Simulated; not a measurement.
# A ladder of settings on LiCaSi2(111) slab with O (104 atoms), part 2 of 3

One fixed geometry of LiCaSi2(111) slab with O (104 atoms) is solved on a ladder of settings. A setting counts as converged where the r.m.s. difference of forces stays under 1 % of the r.m.s. force.

Kohn-Sham DFT, PBE+D4, PAW (set soft_2), plane waves.

The cell: 24 Li, 24 Ca, 48 Si and 8 O. Only the Γ point is sampled, in a cell whose shortest periodic width is 11 Å.

So far. Step 3 (Isolated slab (cell lengthened by the program)): Forces differ from the reference by 3.8 meV/Å r.m.s., 0.15 % of their size; the energy by +0.39 meV/atom. It took 35 s and 12 cycles; the reference's time can't be set against it, since the two runs asked for unlike analyses.

### 4. Functional BLYP+D4

BLYP pairs Becke exchange with LYP correlation, a common choice for molecules and liquids; it tends to underbind solids. Besides, the parameters of the dispersion term change with the functional.

This step: Kohn-Sham DFT, BLYP+D4, PAW (set soft_2), plane waves.

input.yaml reads:

```yaml
crystal:
  lattice:
    - [17.67715, 0.0, 0.0]
    - [-1.63375, 11.22706, 0.0]
    - [0.0, 0.0, 22.751]
  atoms:
    [... the 104 atom lines of step 2 ...]
kpoints:
  mp_grid: { grid: [1, 1, 1] }
hamiltonian:
  xc: blyp
  dispersion: d4
scf:
  occupations: { method: fermi_dirac, width: 0.05 }
output:
  forces: true
  populations: true
  dos:
    method: { smearing: { sigma: 0.15 } }
    de: 0.1
    projected:
      site_lists:
        Ca: [Ca]
        Li: [Li]
        O: [O]
        Si: [Si]
        O_adsorbates: [96, 97, 98, 99, 100, 101, 102, 103]
  eigenvalues: true
```

Started as:

```bash
$ dft run input.yaml --threads 8 --pin off --max-ram 15872MiB --backend cpu --events-out ev --progress --plain --runs-dir out
```

Numbers of over 12 decimals in the logs are rounded to 6 here.

What it wrote:

```text
[...]
Crystal: 104 atoms, lattice volume = 4515.219 Å³
Basis set: ecut = 420 eV, 88243 PW (Γ), exchange–correlation on 240×160×320 points (8 copies of the dense FFT grid, shifted against one another)
Bands: 380, of which v1, the nominal top of the filled ones, is band 276 counted from 1 (275 counted from 0)
Symmetry: 1 space group operations
[...]
k-points: 1
[...]
SCF iter   1: F=—  HF=-83952.649531 eV  |F-HF|=—  |Δ(HF+E_count)|=         —  Δρ=7.65e-3  dr2=1.10e1  ethr=1.77e-3  ⟨swp⟩=9.0  Hψ=2014  notcnv=0  defer=65
[...]
SCF iter  11: F=—  HF=-83951.676399 eV  |F-HF|=—  |Δ(HF+E_count)|=   2.35e-6  Δρ=1.89e-6  dr2=4.19e-7  ethr=2.89e-10  ⟨swp⟩=2.0  Hψ=538  notcnv=0  defer=72
SCF iter  12: F=-83951.676399 eV  HF=-83951.676399 eV  |F-HF|=1.71e-8  |Δ(HF+E_count)|=   2.06e-7  Δρ=9.33e-7  dr2=8.02e-8  ethr=1.81e-11  ⟨swp⟩=27.0  Hψ=3000  notcnv=0
[...]
SCF 1 converged in 12 iterations: F = -83951.676399 eV  dr2 = 8.02e-8
[...]
SCF converged after 12 iterations
Free energy (F): -83951.676399 eV
[...]
Internal energy: -83951.175227 eV  (E = F + TS)
E sigma→0 (E₀):  -83951.425813 eV
Entropy (-TS):   -0.501172 eV (-4.819 meV/atom)
Fermi energy:    0.619112 eV
[...]
Σ components = -83951.676399   (vs F -83951.676399, Δ=0.00e0)
--- Forces (eV/Å), atoms counted from 1 ---
  atom   1  Li     0.01173722     0.11335425     0.22305464
  atom   2  Li     0.10877006    -0.10767983     0.01476041
  atom   3  Li     0.24728209    -0.19731028    -0.14007456
  atom   4  Li     0.15839236     0.13381805    -0.05232582
[...]
atom 104  O     -3.61475871    16.88269871    17.95955066
  max |Σ_I F_I| component: 7.84e-5 eV/Å
--- Band table (eV) ---
[...]
--- Löwdin populations: 104 sites ---
  site symbol       q [e]
     0     Li      2.4181
     1     Li      2.4169
     2     Li      2.3837
[...]
103      O      6.8521
  spilling = 0.021221 (of n_electrons = 552.000000)
```

The job ended after 15 s (8 threads of AMD EPYC 9R45, shared host; peak memory 5.1 GiB; 1.8 min of CPU time).

Forces differ from the reference by 73 meV/Å r.m.s., 2.8 % of their size. The program warns that the dispersion model switches parameters near this geometry, so part of the change in forces and pressure may be an artefact.

### 5. Functional LDA (no dispersion)

LDA has no gradient correction and tends to overbind. Besides, the dispersion term is dropped.

This step: Kohn-Sham DFT, LDA, PAW (set soft_2), plane waves.

input.yaml: that of step 4 with these lines changed.

```diff
@@ -10,4 +10,3 @@
 hamiltonian:
-  xc: blyp
-  dispersion: d4
+  xc: lda
 scf:
@@ -18,3 +17,3 @@
   dos:
-    method: { smearing: { sigma: 0.15 } }
+    method: { smearing: { sigma: 0.08 } }
     de: 0.1
```

What it wrote:

```text
[...]
Crystal: 104 atoms, lattice volume = 4515.219 Å³
Basis set: ecut = 420 eV, 88243 PW (Γ)
Bands: 380, of which v1, the nominal top of the filled ones, is band 276 counted from 1 (275 counted from 0)
Symmetry: 1 space group operations
[...]
k-points: 1
[...]
SCF iter   1: F=—  HF=-81045.728718 eV  |F-HF|=—  |Δ(HF+E_count)|=         —  Δρ=5.51e-3  dr2=8.59e0  ethr=1.77e-3  ⟨swp⟩=9.0  Hψ=2071  notcnv=0  defer=65
[...]
SCF iter  11: F=—  HF=-81045.109700 eV  |F-HF|=—  |Δ(HF+E_count)|=   2.07e-7  Δρ=1.28e-6  dr2=1.93e-7  ethr=2.09e-10  ⟨swp⟩=2.0  Hψ=451  notcnv=0  defer=67
SCF iter  12: F=-81045.109701 eV  HF=-81045.109701 eV  |F-HF|=2.35e-8  |Δ(HF+E_count)|=   1.39e-7  Δρ=6.28e-7  dr2=4.29e-8  ethr=1.81e-11  ⟨swp⟩=27.0  Hψ=2665  notcnv=0
SCF 1 converged in 12 iterations: F = -81045.109701 eV  dr2 = 4.29e-8
[...]
SCF converged after 12 iterations
Free energy (F): -81045.109701 eV
[...]
Internal energy: -81044.613882 eV  (E = F + TS)
E sigma→0 (E₀):  -81044.861791 eV
Entropy (-TS):   -0.495818 eV (-4.767 meV/atom)
Fermi energy:    0.072745 eV
[...]
Σ components = -81045.109701   (vs F -81045.109701, Δ=0.00e0)
--- Forces (eV/Å), atoms counted from 1 ---
  atom   1  Li    -0.03433320     0.08846231     0.20277923
  atom   2  Li     0.16247927    -0.11260913     0.06943290
  atom   3  Li     0.22648030    -0.17748439    -0.06773785
  atom   4  Li     0.08043076     0.13902678    -0.04540376
[...]
atom 104  O     -3.80664058    16.23644950    17.40734794
  max |Σ_I F_I| component: 6.92e-4 eV/Å
--- Band table (eV) ---
[...]
--- Löwdin populations: 104 sites ---
  site symbol       q [e]
     0     Li      2.4354
     1     Li      2.4313
     2     Li      2.3921
[...]
103      O      6.8262
  spilling = 0.022586 (of n_electrons = 552.000000)
```

Elapsed: 13 s, on 8 threads; peak memory 4.7 GiB; 97 s of CPU time.

Keys that differ from the reference: hamiltonian.dispersion removed and hamiltonian.xc = "lda".

Forces differ from the reference by 158 meV/Å r.m.s., 6.2 % of their size.

### 6. Cutoff 250 eV

A lower cutoff means fewer plane waves; the question is what that does to the forces. It goes from 420 to 250 eV.

This step: Kohn-Sham DFT, PBE+D4, PAW (set soft_2), plane waves.

input.yaml, the sections that differ from step 5:

```yaml
hamiltonian:
  xc: pbe
  dispersion: d4
output:
  forces: true
  populations: intrinsic
  dos:
    method: { smearing: { sigma: 0.15 } }
    de: 0.1
    projected:
      site_lists:
        Ca: [Ca]
        Li: [Li]
        O: [O]
        Si: [Si]
        O_adsorbates: [96, 97, 98, 99, 100, 101, 102, 103]
  eigenvalues: true
basis:
  ecutwfc: "250 eV"
# crystal, kpoints, scf: as in step 5
```

What it wrote:

```text
Warning: basis.ecutwfc = 250 eV is below the records' recommended 420 eV, and the density's cutoff is lower with it unless basis.ecutrho_ratio is high enough to keep the records' density cutoff: compare with a run at a higher cutoff
[...]
Crystal: 104 atoms, lattice volume = 4515.219 Å³
Basis set: ecut = 250 eV, 40563 PW (Γ), exchange–correlation on 192×120×240 points (8 copies of the dense FFT grid, shifted against one another)
Bands: 380, of which v1, the nominal top of the filled ones, is band 276 counted from 1 (275 counted from 0)
Symmetry: 1 space group operations
[...]
k-points: 1
[...]
SCF iter   1: F=—  HF=-83574.568933 eV  |F-HF|=—  |Δ(HF+E_count)|=         —  Δρ=1.19e-2  dr2=7.86e0  ethr=1.77e-3  ⟨swp⟩=9.0  Hψ=1864  notcnv=0  defer=67
[...]
SCF iter  12: F=-83573.823047 eV  HF=-83573.823047 eV  |F-HF|=4.83e-9  |Δ(HF+E_count)|=   4.23e-8  Δρ=6.54e-7  dr2=4.09e-8  ethr=1.81e-11  ⟨swp⟩=31.0  Hψ=2443  notcnv=0
[...]
SCF 1 converged in 12 iterations: F = -83573.823047 eV  dr2 = 4.09e-8
[...]
SCF converged after 12 iterations
Free energy (F): -83573.823047 eV
[...]
Internal energy: -83573.337858 eV  (E = F + TS)
E sigma→0 (E₀):  -83573.580452 eV
Entropy (-TS):   -0.485189 eV (-4.665 meV/atom)
Fermi energy:    0.282729 eV
[...]
--- Forces (eV/Å), atoms counted from 1 ---
  atom   1  Li    -0.00288136     0.10798306     0.21814596
  atom   2  Li     0.10677517    -0.07249809     0.01970291
  atom   3  Li     0.23276045    -0.16895540    -0.12929146
  atom   4  Li     0.12195537     0.11934466    -0.06395789
  atom   5  Ca     0.25927847    -0.11475600    -0.24619019
  atom   6  Ca     0.00358233    -0.13310980    -0.37181776
  atom   7  Ca     0.11021957     0.13859402    -0.18995862
  atom   8  Ca    -0.11858235     0.00814127    -0.07481996
  atom   9  Si    -0.00508716     0.75865627     0.47993982
  atom  10  Si    -0.43695550     0.49638851    -0.52458254
  atom  11  Si    -0.39776669    -0.20738657     0.65963326
  atom  12  Si     0.27410188    -0.58054680     0.60755569
  atom  13  Si     0.76856679     0.08541918    -0.85427156
  atom  14  Si     0.38002641    -0.13394111    -0.76481810
[...]
atom 103  O     -2.07553250    -0.23203111    -3.54218672
  atom 104  O     -3.66864527    16.59824464    17.93870791
  max |Σ_I F_I| component: 2.43e-4 eV/Å
--- Band table (eV) ---
[...]
--- intrinsic populations: 104 sites ---
  site symbol       q [e]
     0     Li      2.4559
     1     Li      2.4542
     2     Li      2.4093
[...]
103      O      7.0270
  spilling = -0.000000 (of n_electrons = 552.000000)
```

Wall time 7.8 s (8 threads); peak memory 2.6 GiB.

The program notes that the cutoff lies under the one recommended for these potentials.

Forces differ from the reference by 81 meV/Å r.m.s., 3.2 % of their size, over a tolerance of 1 %; the energy by +210 meV/atom. The setting is coarser than the default on purpose.

### 7. Changed: scf.lower_state_search = "standard"

Changed here: scf.lower_state_search = "standard".

input.yaml: that of step 6 with these lines changed.

```diff
@@ -14,2 +14,3 @@
   occupations: { method: fermi_dirac, width: 0.05 }
+  lower_state_search: standard
 output:
@@ -18,3 +19,3 @@
   dos:
-    method: { smearing: { sigma: 0.15 } }
+    method: { smearing: { sigma: 0.08 } }
     de: 0.1
@@ -28,3 +29 @@
   eigenvalues: true
-basis:
-  ecutwfc: "250 eV"
```

What it wrote:

```text
[...]
Crystal: 104 atoms, lattice volume = 4515.219 Å³
Basis set: ecut = 420 eV, 88243 PW (Γ), exchange–correlation on 240×160×320 points (8 copies of the dense FFT grid, shifted against one another)
Bands: 380, of which v1, the nominal top of the filled ones, is band 276 counted from 1 (275 counted from 0)
Symmetry: 1 space group operations
[...]
k-points: 1
[...]
SCF iter   1: F=—  HF=-83596.050047 eV  |F-HF|=—  |Δ(HF+E_count)|=         —  Δρ=4.38e-3  dr2=7.10e0  ethr=1.77e-3  ⟨swp⟩=9.0  Hψ=2104  notcnv=0  defer=63
[...]
SCF iter  10: F=—  HF=-83595.704391 eV  |F-HF|=—  |Δ(HF+E_count)|=   9.28e-7  Δρ=1.25e-6  dr2=2.04e-7  ethr=2.59e-10  ⟨swp⟩=2.0  Hψ=479  notcnv=0  defer=67
SCF iter  11: F=-83595.704391 eV  HF=-83595.704391 eV  |F-HF|=2.33e-8  |Δ(HF+E_count)|=   1.90e-7  Δρ=4.97e-7  dr2=2.84e-8  ethr=1.81e-11  ⟨swp⟩=27.0  Hψ=2734  notcnv=0
[...]
SCF 1 converged in 11 iterations: F = -83595.704391 eV  dr2 = 2.84e-8
[...]
SCF converged after 11 iterations
Free energy (F): -83595.704391 eV
[...]
Internal energy: -83595.217556 eV  (E = F + TS)
E sigma→0 (E₀):  -83595.460974 eV
Entropy (-TS):   -0.486835 eV (-4.681 meV/atom)
Fermi energy:    0.273541 eV
[...]
Σ components = -83595.704391   (vs F -83595.704391, Δ=0.00e0)
--- Forces (eV/Å), atoms counted from 1 ---
  atom   1  Li    -0.00860174     0.10573608     0.21557518
  atom   2  Li     0.11655626    -0.07817890     0.02731545
  atom   3  Li     0.23495720    -0.17166989    -0.12000738
  atom   4  Li     0.11917911     0.12273098    -0.05969926
[...]
atom 104  O     -3.73069225    16.99267682    18.27801377
  max |Σ_I F_I| component: 2.50e-5 eV/Å
--- Band table (eV) ---
[...]
--- intrinsic populations: 104 sites ---
  site symbol       q [e]
     0     Li      2.4552
     1     Li      2.4533
     2     Li      2.4088
[...]
103      O      7.0104
  spilling = -0.000000 (of n_electrons = 552.000000)
```

It took 13 s on 8 threads; peak memory 5.1 GiB; 96 s of CPU time.

Forces differ from the reference by 0 meV/Å r.m.s., 0 % of their size. The change had no effect here: energy, forces and cycles are those of the reference.

### 8. What each setting buys

Differences are against the plane-wave reference (Kohn-Sham DFT, PBE+D4, PAW (set soft_2), plane waves), whose r.m.s. force component is 2.56 eV/Å. Energies are set beside the reference only for runs with its functional, potentials and electron count. Times are for 8 threads of AMD EPYC 9R45, shared host. The reference's time includes ELF and grids, which some other runs skip.

```csv
run,"Δ force, r.m.s. (meV/Å)",share of r.m.s. force (%),Δ energy (meV/atom),cycles,time,host memory (GiB)
reference,-,-,-,11,14 s,5.1
isolated slab (cell lengthened by the program),3.77,0.148,0.385,12,35 s,9.6
functional BLYP+D4 ‡,72.5,2.84,-,12,15 s,5.1
functional LDA (no dispersion),158,6.17,-,12,13 s,4.7
cutoff 250 eV,80.6,3.16,210,12,7.8 s,2.6
scf.lower_state_search = "standard",0,0,0,11,13 s,5.1
```

‡ The program warns that the dispersion model switches parameters near this geometry, so part of these differences may be an artefact.

### 9. What the reference run shows

The comparisons rest on this run, so its electronic structure is set out here.

Neighbours are counted within 2.71 Å (Si-Si), 3.77 Å (Si-Ca), 3.18 Å (Si-Li), 1.95 Å (Si-O), 2.83 Å (Ca-O), 2.58 Å (Li-O).

Length of the force by element and coordination:

```csv
element,coordination,atoms,mean length of the force (eV/Å),spread,least,most
Ca,all,24,0.595,0.728,0.123,2.67
Ca,6,3,0.162,0.0142,0.145,0.180
Ca,7,2,0.295,0.0641,0.231,0.359
Ca,8,7,0.691,0.578,0.260,1.78
Ca,9,11,0.634,0.901,0.123,2.67
Ca,10,1,1.38,0,1.38,1.38
Li,all,24,0.290,0.258,0.0473,1.27
Li,3,2,0.321,0.0064,0.315,0.328
Li,4,7,0.416,0.412,0.121,1.27
Li,5,15,0.227,0.124,0.0473,0.571
O,all,8,8.04,8.06,1.49,25.2
O,1,1,4.44,0,4.44,4.44
O,2,3,3.10,1.15,1.49,4.12
O,3,4,12.6,9.29,2.87,25.2
Si,all,48,1.63,4.21,0.0867,25.1
Si,5,10,0.726,0.182,0.349,1.02
Si,6,2,3.42,0.458,2.97,3.88
Si,7,3,0.328,0.0908,0.233,0.450
Si,8,3,1.25,0.216,1.05,1.55
Si,9,30,1.98,5.24,0.0867,25.1
```

By region:

```csv
region,atoms,mean length of the force (eV/Å)
slab,96,1.04
O adsorbates,8,8.04
```

Density of states as counts of states in windows of 1 eV (from the Fermi level), total and the larger projections:

```csv
from (eV),to (eV),total,Si p,Si s,O adsorbates,O p,Ca s
-14,-11,0.0,0.0,0.0,0.0,0.0,0.0
-11,-10,0.6,0.1,0.4,0.0,0.0,0.1
-10,-9,18.2,2.5,12.4,0.6,0.5,1.2
-9,-8,17.7,3.2,10.7,2.3,2.1,0.6
-8,-7,15.6,3.3,9.3,2.1,1.7,0.3
-7,-6,20.6,4.8,9.9,5.0,4.8,0.2
-6,-5,23.4,5.8,10.9,4.0,3.8,0.9
-5,-4,19.9,6.5,6.9,5.0,5.0,0.5
-4,-3,31.3,16.2,1.7,9.9,9.8,1.6
-3,-2,44.0,31.5,3.2,4.7,4.6,1.4
-2,-1,55.5,40.0,3.3,5.3,5.3,1.6
-1,0,51.0,38.3,1.9,2.5,2.4,1.3
0,1,33.0,22.0,1.3,1.5,1.4,0.9
1,2,38.8,16.2,1.9,1.4,1.2,2.1
2,3,60.6,14.9,3.7,1.0,0.8,5.5
```

The curve was stored every 0.100 eV, coarse against its broadening of 0.08 eV, so these counts are rough.

Between -26 and -14 eV lie 160 more states.

The stored curve holds about 458 of the 552 electrons; the rest, give or take the few that broadening carries across the Fermi level, lie in deeper levels below its range.

The levels nearest the highest filled one (over half full), pooled over k-points and spins:

```csv
level less the highest filled one (eV),occupation
-0.127,1.92
-0.111,1.89
-0.0829,1.81
-0.0354,1.58
-0.0306,1.54
0,1.30
0.0452,0.855
0.073,0.599
0.113,0.325
0.141,0.196
0.224,0.041
0.276,0.015
```

Planar average of the electrostatic potential energy along the normal, with the Fermi level as zero, after a running mean with a triangular window 4 Å wide at its base:

```csv
height (Å),potential energy (eV)
0.0,4.57
0.7,4.54
1.3,4.51
2.0,4.48
2.6,4.44
3.3,4.34
3.8,4.10
4.6,3.23
5.1,1.95
5.8,-0.24
6.4,-1.99
7.1,-3.54
7.8,-4.22
8.4,-4.32
9.1,-4.33
9.7,-4.35
10.4,-4.41
10.9,-4.42
11.7,-4.38
12.2,-4.41
12.9,-4.57
13.5,-4.71
14.2,-4.42
14.8,-3.44
15.5,-1.31
16.2,1.23
16.8,2.88
17.5,4.14
18.1,4.56
18.8,4.72
19.3,4.73
20.0,4.70
20.6,4.67
21.3,4.64
21.9,4.61
22.6,4.58
```

Electrostatic potential energy in the ca plane at fractional y = 0.368, with atoms of Si and Li and Ca and O within 0.2 Å of it. With pseudopotentials it is smooth inside the atoms' cores, unlike the true potential.

Ten even steps from '0' (-40 eV) to '9' (5 eV), each cell a mean:
```
99999999999999999998877889998888888888999999
99999999999889999999988999998532478743478999
99999999986557899999999999987100067400048999
99999999987567888899998888898754688764589999
99999999999987310278998888899998888999999999
99999999999997200168999889999986324689999999
99999999999999877889999989999872000479999999
99999999999999998888999988899986435789999999
99999999999999876557899998999999889999999999
99999999999999875346899999999999988899999999
99999999999999988888899999999999854579999999
99999999999999999999887889999999842479999999
99999999999999999998877789998888888889941169
99999999999899999999988999998533588754553489
99999999987568999999999999986100067400048999
99999999987678887899998888888644688754579999
99999999999987410268988778899998888999999999
99999999999997300168998888999875324789999999
99999999999999877889999888999861000478999999
99999999999999998888999888899886435789999999
99999999999999876457899998999999888999999999
99999999999999875446899999999999998999999999
99999999999999988888899999999999864578999999
99999999999999999998877889999999842378999999
```
Columns run along c (16.0 Å, from fractional 0.09 to 0.80 of the cell; values clipped at the 3rd and 97th percentile), rows up along a (17.7 Å). Atoms in or near the plane, at fractional coordinates: Si at (0.34, 0.29), Li at (0.64, 0.03), Ca at (0.61, 0.23), Si at (0.58, 0.39), Si at (0.34, 0.78), Li at (0.64, 0.53), Ca at (0.62, 0.73), Si at (0.58, 0.90), O at (0.74, 0.46).

[end of part 2 of 3]

[Logs are printed without paths, hosts, clocks, repeated set-up lines and the standing remarks that a program may print on its own settings, such as how far it seeks lower states.]

[Hosts, paths, dates, database ids (printed as entryN), source tags and the programs' standing remarks are cut or masked in the printed files.]
